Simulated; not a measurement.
## The substitutional impurity Ge_Zn in ZnS (F-43m) at charge 0

How does the lattice of ZnS (F-43m) respond to Ge_Zn at charge 0, and which states lie at the filling edge? The model is a cell of 54 host atoms with 1 Zn taken out and 1 Ge put in.

Main program and level: unnamed code; plane-wave PAW DFT, r2SCAN; relaxation and single points of a defect supercell.

**1. Starting point**

The cell holds 54 atoms: 26 Zn, 27 S and 1 Ge. Cell: a = 11.435 Å, b = 11.435 Å, c = 11.435 Å, α = 60.0°, β = 60.0°, γ = 60.0°. It derives from ZnS (space group F-43m). Nearest the centre at fractional (0.667, 0.333, 0.667): Ge47 at 0.00 Å, S22 at 2.33 Å, S40 at 2.33 Å, S24 at 2.33 Å, S28 at 2.33 Å, Zn11 at 3.81 Å, Zn51 at 3.81 Å, Zn43 at 3.81 Å.

Structure file:

```xyz
54
Lattice="0.0000 8.0855 8.0855 8.0855 0.0000 8.0855 8.0855 8.0855 0.0000" Properties=species:S:1:pos:R:3 pbc="T T T"
Zn    0.0000    0.0000    0.0000
S     4.0427    4.0427    4.0427
Zn    2.6952    2.6952    0.0000
S     6.7379    6.7379    4.0427
Zn    5.3903    5.3903    0.0000
S     9.4331    9.4331    4.0427
Zn    2.6952    0.0000    2.6952
S     6.7379    4.0427    6.7379
Zn    5.3903    2.6952    2.6952
S     9.4331    6.7379    6.7379
Zn    8.0855    5.3903    2.6952
S    12.1282    9.4331    6.7379
Zn    5.3903    0.0000    5.3903
S     9.4331    4.0427    9.4331
Zn    8.0855    2.6952    5.3903
S    12.1282    6.7379    9.4331
Zn   10.7806    5.3903    5.3903
S    14.8234    9.4331    9.4331
Zn    0.0000    2.6952    2.6952
S     4.0427    6.7379    6.7379
Zn    2.6952    5.3903    2.6952
S     6.7379    9.4331    6.7379
Zn    5.3903    8.0855    2.6952
S     9.4331   12.1282    6.7379
Zn    2.6952    2.6952    5.3903
S     6.7379    6.7379    9.4331
Zn    5.3903    5.3903    5.3903
S     9.4331    9.4331    9.4331
Zn    8.0855    8.0855    5.3903
S    12.1282   12.1282    9.4331
Zn    5.3903    2.6952    8.0855
S     9.4331    6.7379   12.1282
Zn    8.0855    5.3903    8.0855
S    12.1282    9.4331   12.1282
Zn   10.7806    8.0855    8.0855
S    14.8234   12.1282   12.1282
Zn    0.0000    5.3903    5.3903
S     4.0427    9.4331    9.4331
Zn    2.6952    8.0855    5.3903
S     6.7379   12.1282    9.4331
Zn    5.3903   10.7806    5.3903
S     9.4331   14.8234    9.4331
Zn    2.6952    5.3903    8.0855
S     6.7379    9.4331   12.1282
Zn    5.3903    8.0855    8.0855
S     9.4331   12.1282   12.1282
Ge    8.0855   10.7806    8.0855
S    12.1282   14.8234   12.1282
Zn    5.3903    5.3903   10.7806
S     9.4331    9.4331   14.8234
Zn    8.0855    8.0855   10.7806
S    12.1282   12.1282   14.8234
Zn   10.7806   10.7806   10.7806
S    14.8234   14.8234   14.8234
```

The host's dielectric constants go in as inputs: 6.09 for the electrons alone, 9.21 with the ions, computed on the host (DFPT, PBEsol, on the r2SCAN cell), and a cell off the functional's own equilibrium shifts the ionic part.

The cell's shortest repeat is 11.4 Å.

**2. Relaxing the atoms, r2SCAN**

Random displacements of about 0.05 Å break the site symmetry at the start, so that the relaxation can reach a distorted minimum if there is one. Forces are taken at one point at (¼, ¼, ¼).

q0.relax/input.yaml reads:

```yaml
crystal:
  lattice:
    - [0.0, 2.69516123, 2.69516123]
    - [2.69516123, 0.0, 2.69516123]
    - [2.69516123, 2.69516123, 0.0]
  atoms:
    - { symbol: Zn, position: [0.0, 0.0, 0.0] }
    - { symbol: S, position: [0.75, 0.75, 0.75] }
  supercell: [3, 3, 3]
  defects: [{ substitution: { at: 46, symbol: Ge } }]
basis:
  ecutwfc: 500
  xc_grid: 2
hamiltonian:
  xc: r2scan
  pseudopotentials: { kind: paw, paw: { folder: soft_1 } }
kpoints:
  mp_grid: { grid: [1, 1, 1], shift: [0.25, 0.25, 0.25] }
scf:
  occupations: { method: fixed }
  max_iter: 100
output:
  forces: true
  charged_corrections: { epsilon: 6.09, static_epsilon: 9.21 }
relax:
  f_tol: 0.02
  max_steps: 80
  random_displacement: { amplitude: 0.05, seed: 1447 }
checkpoint:
  write: "../q0.relax.run"
  compress: false
  write_wavefunctions: true
  write_every: 100000
```

Run with:

```console
> dft run input.yaml --threads 4 --pin off --max-ram 15073MiB --backend cpu --events-out ev --progress --plain --runs-dir out
```

Numbers of over 12 decimals in the logs are rounded to 6 here.

Output:

```text
[... repeated set-up lines and file paths are left out, and long positions are rounded to six places ...]
Engine: dft, aarch64-unknown-linux-gnu
Pseudopotentials: kind: paw
Pseudopotential: Zn, paw, valence charge 12, recommended cutoff 500 eV (meta_gga), soft_1/Zn.paw
Pseudopotential: S, paw, valence charge 6, recommended cutoff 500 eV (meta_gga), soft_1/S.paw
Pseudopotential: Ge, paw, valence charge 14, recommended cutoff 500 eV (meta_gga), soft_1/Ge.paw
Functional definition: r2SCAN
  parameter k0 = 0.174
  parameter k1 = 0.065
  parameter a1 = 4.9479
  exchange = r2scan_x(k0 = k0, k1 = k1, a1 = a1)
  correlation = r2scan_c
Crystal: 54 atoms, lattice volume = 1057.178 Å³
Basis set: ecut = 500 eV, 26813 PW (Γ), exchange–correlation on 180×180×180 points (8 copies of the dense FFT grid, shifted against one another)
Bands: 298, of which v1, the nominal top of the filled ones, is band 244 counted from 1 (243 counted from 0)
Symmetry: 1 space group operations
k-points: 1
Non-local potential: Zn, projectors of the file, l = 0: 2, l = 1: 2, l = 2: 3, l = 3: 1
Non-local potential: S, projectors of the file, l = 0: 2, l = 1: 2, l = 2: 1
Non-local potential: Ge, projectors of the file, l = 0: 2, l = 1: 2, l = 2: 3, l = 3: 1
PAW form: soft (Blöchl's): semilocal exchange-correlation on the pseudo side does not see the compensation charge
PAW frozen core: Zn, regenerated for the run's functional (the file was generated under x = pbe(κ = 0.804, μ = 0.219515), c = pbe(β = 0.066725))
PAW frozen core: S, regenerated for the run's functional (the file was generated under x = pbe(κ = 0.804, μ = 0.219515), c = pbe(β = 0.066725))
PAW frozen core: Ge, regenerated for the run's functional (the file was generated under x = pbe(κ = 0.804, μ = 0.219515), c = pbe(β = 0.066725))
PAW one-centre angular grid: Zn, 590 points (default); XC on 160 Gauss nodes
PAW one-centre angular grid: S, 302 points (default); XC on 160 Gauss nodes
PAW one-centre angular grid: Ge, 590 points (default); XC on 160 Gauss nodes
Initial density: superposition of atomic densities (chi_scale 0.1, normalization cell, long waves kept (reshape's long-wave potential 0.13 eV rms))
Initial wavefunctions: pseudopotential atomic-orbital guess
Functional: x = r2scan, c = r2scan; τ floored in thin density (d = 2e-4 eV/Å³)
SCF iter   1: F=—  HF=-115275.623832 eV  |F-HF|=—  |Δ(HF+E_count)|=         —  Δρ=5.37e-2  dr2=1.79e1  dr2_τ=4.22e-1  ethr=3.10e-3  ⟨swp⟩=5.0  Hψ=1087  notcnv=0  defer=49
preconditioner: auto → Resta (q_TF=auto, 2.398 Å⁻¹)  ε∞=5.4  [insulator: Δε(μ)=0.889 eV  Ē_g=11.870 eV  n_scr=258 (ndim 8)  ℏωp=25.0 eV  f_vac=0.000  ε∞_Penn≈5.4]
SCF iter   2: F=—  HF=-115273.624923 eV  |F-HF|=—  |Δ(HF+E_count)|=    2.00e0  Δρ=1.86e-2  dr2=3.23e0  dr2_τ=4.40e-2  ethr=3.10e-3  ⟨swp⟩=2.0  Hψ=542  notcnv=0  defer=49
SCF iter   3: F=—  HF=-115273.759898 eV  |F-HF|=—  |Δ(HF+E_count)|=   1.35e-1  Δρ=1.31e-2  dr2=1.25e0  dr2_τ=1.35e-2  ethr=6.62e-4  ⟨swp⟩=3.0  Hψ=466  notcnv=0  defer=51
SCF iter   4: F=—  HF=-115273.683976 eV  |F-HF|=—  |Δ(HF+E_count)|=   7.59e-2  Δρ=3.84e-3  dr2=1.02e-1  dr2_τ=1.30e-3  ethr=2.57e-4  ⟨swp⟩=2.0  Hψ=540  notcnv=0  defer=51
SCF iter   5: F=—  HF=-115273.707062 eV  |F-HF|=—  |Δ(HF+E_count)|=   2.31e-2  Δρ=8.41e-4  dr2=5.27e-3  dr2_τ=4.18e-4  ethr=2.10e-5  ⟨swp⟩=2.0  Hψ=463  notcnv=0  defer=52
SCF iter   6: F=—  HF=-115273.708808 eV  |F-HF|=—  |Δ(HF+E_count)|=   1.75e-3  Δρ=4.36e-4  dr2=1.23e-3  dr2_τ=1.52e-5  ethr=1.08e-6  ⟨swp⟩=2.0  Hψ=495  notcnv=0  defer=52
SCF iter   7: F=—  HF=-115273.709264 eV  |F-HF|=—  |Δ(HF+E_count)|=   4.56e-4  Δρ=3.00e-4  dr2=5.65e-4  dr2_τ=5.84e-6  ethr=2.51e-7  ⟨swp⟩=2.0  Hψ=493  notcnv=0  defer=52
SCF iter   8: F=—  HF=-115273.709078 eV  |F-HF|=—  |Δ(HF+E_count)|=   1.86e-4  Δρ=7.64e-5  dr2=2.43e-5  dr2_τ=8.69e-7  ethr=1.16e-7  ⟨swp⟩=2.0  Hψ=461  notcnv=0  defer=52
SCF iter   9: F=-115273.709104 eV  HF=-115273.709105 eV  |F-HF|=1.05e-6  |Δ(HF+E_count)|=   2.74e-5  Δρ=2.58e-5  dr2=3.34e-6  dr2_τ=8.50e-8  ethr=2.05e-9  ⟨swp⟩=5.0  Hψ=1192  notcnv=0
SCF 1 converged in 9 iterations: F = -115273.709104 eV  dr2 = 3.34e-6
  greatest PAW one-centre occupation: 0.998 electrons in one spin orbital (limit 2), on the Ge atom at site 46 (counted from 0), in its partial waves of l = 2
relax step   1: F+E_penalty+E_count = -115273.70910435 eV  Δ(F+E_penalty+E_count) = +0.000e0 eV  max|allowed force component| = 1.732e0 eV/Å  Δτ_max = 0.0000 Å  (9 SCF iters, dr2 threshold 1.00e-5 eV, accepted)
[... the SCF cycles and remarks between the steps are left out from here to the last step ...]
relax step   2: F+E_penalty+E_count = -115274.82553754 eV  Δ(F+E_penalty+E_count) = -1.116e0 eV  max|allowed force component| = 7.743e-1 eV/Å  Δτ_max = 0.1479 Å  (6 SCF iters, dr2 threshold 1.00e-4 eV, accepted)
relax step   3: F+E_penalty+E_count = -115275.11230444 eV  Δ(F+E_penalty+E_count) = -2.868e-1 eV  max|allowed force component| = 1.895e-1 eV/Å  Δτ_max = 0.2000 Å  (6 SCF iters, dr2 threshold 3.75e-5 eV, accepted)
relax step   4: F+E_penalty+E_count = -115275.15343309 eV  Δ(F+E_penalty+E_count) = -4.113e-2 eV  max|allowed force component| = 5.135e-2 eV/Å  Δτ_max = 0.0787 Å  (7 SCF iters, dr2 threshold 2.24e-6 eV, accepted)
relax step   5: F+E_penalty+E_count = -115275.15359036 eV  Δ(F+E_penalty+E_count) = -1.573e-4 eV  max|allowed force component| = 5.253e-2 eV/Å  Δτ_max = 0.0314 Å  (8 SCF iters, accepted)
relax step   6: F+E_penalty+E_count = -115275.15559907 eV  Δ(F+E_penalty+E_count) = -2.009e-3 eV  max|allowed force component| = 3.667e-2 eV/Å  Δτ_max = 0.0277 Å  (7 SCF iters, accepted)
relax step   7: F+E_penalty+E_count = -115275.15602742 eV  Δ(F+E_penalty+E_count) = -4.284e-4 eV  max|allowed force component| = 3.136e-3 eV/Å  Δτ_max = 0.0112 Å  (5 SCF iters, dr2 threshold 6.55e-7 eV, accepted)
iter 1 solved again at ethr=7.41e-11 eV; its pass at ethr=3.10e-3 eV (dr2=3.62e-7 eV) is discarded
SCF iter   1: F=—  HF=-115275.156027 eV  |F-HF|=—  |Δ(HF+E_count)|=         —  Δρ=6.31e-6  dr2=3.62e-7  dr2_τ=5.85e-9  ethr=7.41e-11  ⟨swp⟩=1.0  Hψ=758  notcnv=0  defer=50
SCF iter   2: F=—  HF=-115275.156028 eV  |F-HF|=—  |Δ(HF+E_count)|=   3.41e-8  Δρ=3.32e-6  dr2=1.49e-7  dr2_τ=2.32e-9  ethr=7.41e-11  ⟨swp⟩=2.0  Hψ=461  notcnv=0  defer=50
SCF iter   3: F=-115275.156028 eV  HF=-115275.156028 eV  |F-HF|=1.31e-8  |Δ(HF+E_count)|=   3.67e-8  Δρ=2.15e-6  dr2=6.73e-8  dr2_τ=7.88e-10  ethr=2.05e-11  ⟨swp⟩=4.0  Hψ=999  notcnv=0
SCF 8 converged in 3 iterations: F = -115275.156028 eV  dr2 = 6.73e-8
relax step   8: F+E_penalty+E_count = -115275.15602757 eV  Δ(F+E_penalty+E_count) = -1.482e-7 eV  max|allowed force component| = 3.151e-3 eV/Å  Δτ_max = 0.0000 Å  (3 SCF iters, accepted)
NSCF: frozen V_eff on 1 k-points
the band table was solved once a step of the walk had ended and its energy, with any forces and stress, was formed, with the checks that follow a solve (1320 applications of the Hamiltonian). They found nothing against the state; [...]
iter 1 solved again at ethr=1.38e-11 eV; its pass at ethr=3.10e-3 eV (dr2=6.73e-8 eV) is discarded
SCF iter   1: F=—  HF=-115275.156028 eV  |F-HF|=—  |Δ(HF+E_count)|=         —  Δρ=2.16e-6  dr2=6.73e-8  dr2_τ=7.88e-10  ethr=1.38e-11  ⟨swp⟩=1.0  Hψ=828  notcnv=0
SCF iter   2: F=-115275.156028 eV  HF=-115275.156028 eV  |F-HF|=7.20e-9  |Δ(HF+E_count)|=   1.49e-8  Δρ=1.38e-6  dr2=3.35e-8  dr2_τ=3.51e-10  ethr=1.38e-11  ⟨swp⟩=3.0  Hψ=783  notcnv=0
SCF 9 converged in 2 iterations: F = -115275.156028 eV  dr2 = 3.35e-8
NSCF: frozen V_eff on 1 k-points
the band table was solved once a step of the walk had ended and its energy, with any forces and stress, was formed, with the checks that follow a solve (906 applications of the Hamiltonian). They found nothing against the state; [...]
SCF converged after 2 iterations
Free energy (F): -115275.156028 eV
Harris-Foulkes:  -115275.156028 eV  (|F-HF|=7.20e-9)
Internal energy: -115275.156028 eV  (E = F + TS)
E sigma→0 (E₀):  -115275.156028 eV
Fermi energy:    6.635076 eV
--- Per-component energies (eV) ---
  E_band       = -187.084697
  E_kinetic    = 6760.030265
  E_local      = -61411.511241  (includes V_loc(G=0)·N_el)
  E_nonlocal   = 22627.595843
  E_hartree    = 23686.804901
  E_xc         = -4157.390270
  E_vxc        = -3816.540818  (∫ρ·V_xc dr)
  E_paw        = -68503.109155  (= ΣΔE_a)
  E_vpaw       = -11905.729161  (= ΣTr[D̂ρ^β])
  E_aug_tail   = 0.001820  (compensation charges beyond the density's cutoff)
  E_vtau       = 185.459687  (kinetic-family band-sum trace: ∫τ·v_τ [+ j·A + Jᵃ·Aᵃ] dr)
  E_ewald      = -34268.780690
  E_core_change = -8.797500  (= ΣΔE_core)
  E_smearing   = -0.000000  (= −TS)
  E_closure    = 0.000000  (closes the sum)
  Σ components = -115275.156028   (vs F -115275.156028, Δ=0.00e0)
--- Forces (eV/Å), atoms counted from 1 ---
  atom   1  Zn    -0.00051939    -0.00007741    -0.00044411
  atom   2  S      0.00042305     0.00042315     0.00022577
  [... 8 atoms left out ...]
  atom  11  Zn    -0.00090425    -0.00062645     0.00041851
  [... 10 atoms left out ...]
  atom  22  S      0.00026525     0.00076634     0.00064249
  [... 1 atom left out ...]
  atom  24  S     -0.00291718    -0.00083821    -0.00217028
  atom  25  Zn    -0.00120646    -0.00042751    -0.00028395
  [... 2 atoms left out ...]
  atom  28  S     -0.00314381    -0.00094569    -0.00112573
  [... 6 atoms left out ...]
  atom  35  Zn    -0.00110423    -0.00040311    -0.00028780
  [... 4 atoms left out ...]
  atom  40  S     -0.00207468    -0.00153140    -0.00199748
  [... 2 atoms left out ...]
  atom  43  Zn    -0.00003435    -0.00083011    -0.00113713
  [... 3 atoms left out ...]
  atom  47  Ge     0.00000799    -0.00169431     0.00027784
  [... 5 atoms left out ...]
  atom  53  Zn     0.00032819    -0.00145253     0.00047934
  [... 1 atom left out ...]
  max |Σ_I F_I| component: 6.05e-4 eV/Å
--- Band table (eV) ---
  k-point 0: bands = ["-18.4170", "-18.4170", "-18.4147", "-18.3989", [... 290 left out ...] "12.8012", "12.8013", "12.8345", "12.9819"]
--- Relaxed structure (8 steps of the walk, 8 accepted, 0 SCFs on fresh bases) ---
  F+E_penalty+E_count = -115275.15602757 eV   max|allowed force component| = 3.151e-3 eV/Å
  atoms:
    - { symbol: Zn, position: [-0.001539, -0.001692, -0.001414] }
    - { symbol: S, position: [0.251463, 0.249476, 0.251588] }
    [... 8 atoms left out ...]
    - { symbol: Zn, position: [0.006171, 0.330219, 0.663232] }
    [... 10 atoms left out ...]
    - { symbol: S, position: [0.588392, 0.255505, 0.588499] }
    [... 1 atom left out ...]
    - { symbol: S, position: [0.569609, 0.236789, 0.945962] }
    - { symbol: Zn, position: [0.324939, 0.332501, 0.004927] }
    [... 2 atoms left out ...]
    - { symbol: S, position: [0.569625, 0.612903, 0.569799] }
    [... 6 atoms left out ...]
    - { symbol: Zn, position: [0.324947, 0.671918, 0.665494] }
    [... 4 atoms left out ...]
    - { symbol: S, position: [0.945841, 0.236752, 0.569742] }
    [... 2 atoms left out ...]
    - { symbol: Zn, position: [0.663114, 0.330243, 0.006294] }
    [... 3 atoms left out ...]
    - { symbol: Ge, position: [0.677661, 0.344717, 0.677788] }
    [... 5 atoms left out ...]
    - { symbol: Zn, position: [0.663118, 0.673241, 0.663257] }
    [... 1 atom left out ...]
```

Elapsed: 3.1 min, on 4 threads of Arm Neoverse V2, shared host; peak memory 2.9 GiB.

The steps of the relaxation:

```
step  energy less that of the first step (eV)  largest force component (eV/Å)
   1                                   0.0000                          1.7316
   2                                  -1.1164                          0.7743
   3                                  -1.4032                          0.1895
   4                                  -1.4443                          0.0514
   5                                  -1.4445                          0.0525
   6                                  -1.4465                          0.0367
   7                                  -1.4469                          0.0031
   8                                  -1.4469                          0.0032
```

The atoms that moved most (Å, from the sites as typed, ahead of the random displacement, the mean shift of all atoms taken out):

```
atom      dx      dy      dz  length
Ge47   0.183   0.184   0.183   0.318
 S40  -0.216   0.131   0.131   0.284
 S24   0.131   0.131  -0.216   0.284
 S28   0.131  -0.215   0.130   0.284
 S22   0.087   0.088   0.088   0.152
 Zn5  -0.073   0.034  -0.023   0.083
Zn25   0.034  -0.023  -0.072   0.083
 Zn9  -0.072  -0.023   0.034   0.083
```

The largest force component ends at 0.0032 eV/Å, within the tolerance of 0.02 eV/Å. The energy fell by 1.45 eV, counted from the randomly displaced start.

Neighbours of Ge47 at the end:

```
atom  distance (Å)
 S22         2.500
 S24         2.531
 S40         2.531
 S28         2.531
Zn11         3.598
Zn53         3.598
Zn43         3.598
Zn37         3.902
 Zn5         3.903
 Zn9         3.903
Zn25         3.903
Zn51         3.903
Zn35         3.903
```

(Continued in part 2 of 2.)

[Logs are printed without paths, hosts, clocks, repeated set-up lines and the standing remarks that a program may print on its own settings, such as how far it seeks lower states.]

[Hosts, paths, dates, database ids (printed as entryN), source tags and the programs' standing remarks are cut or masked in the printed files.]

[A defect's name tells the site on which it was built; relaxed atoms can leave that site.]

[For some hosts the program warned that the k-mesh of the response run may be too coarse for force constants and the static dielectric constant; such warnings are not shown here.]
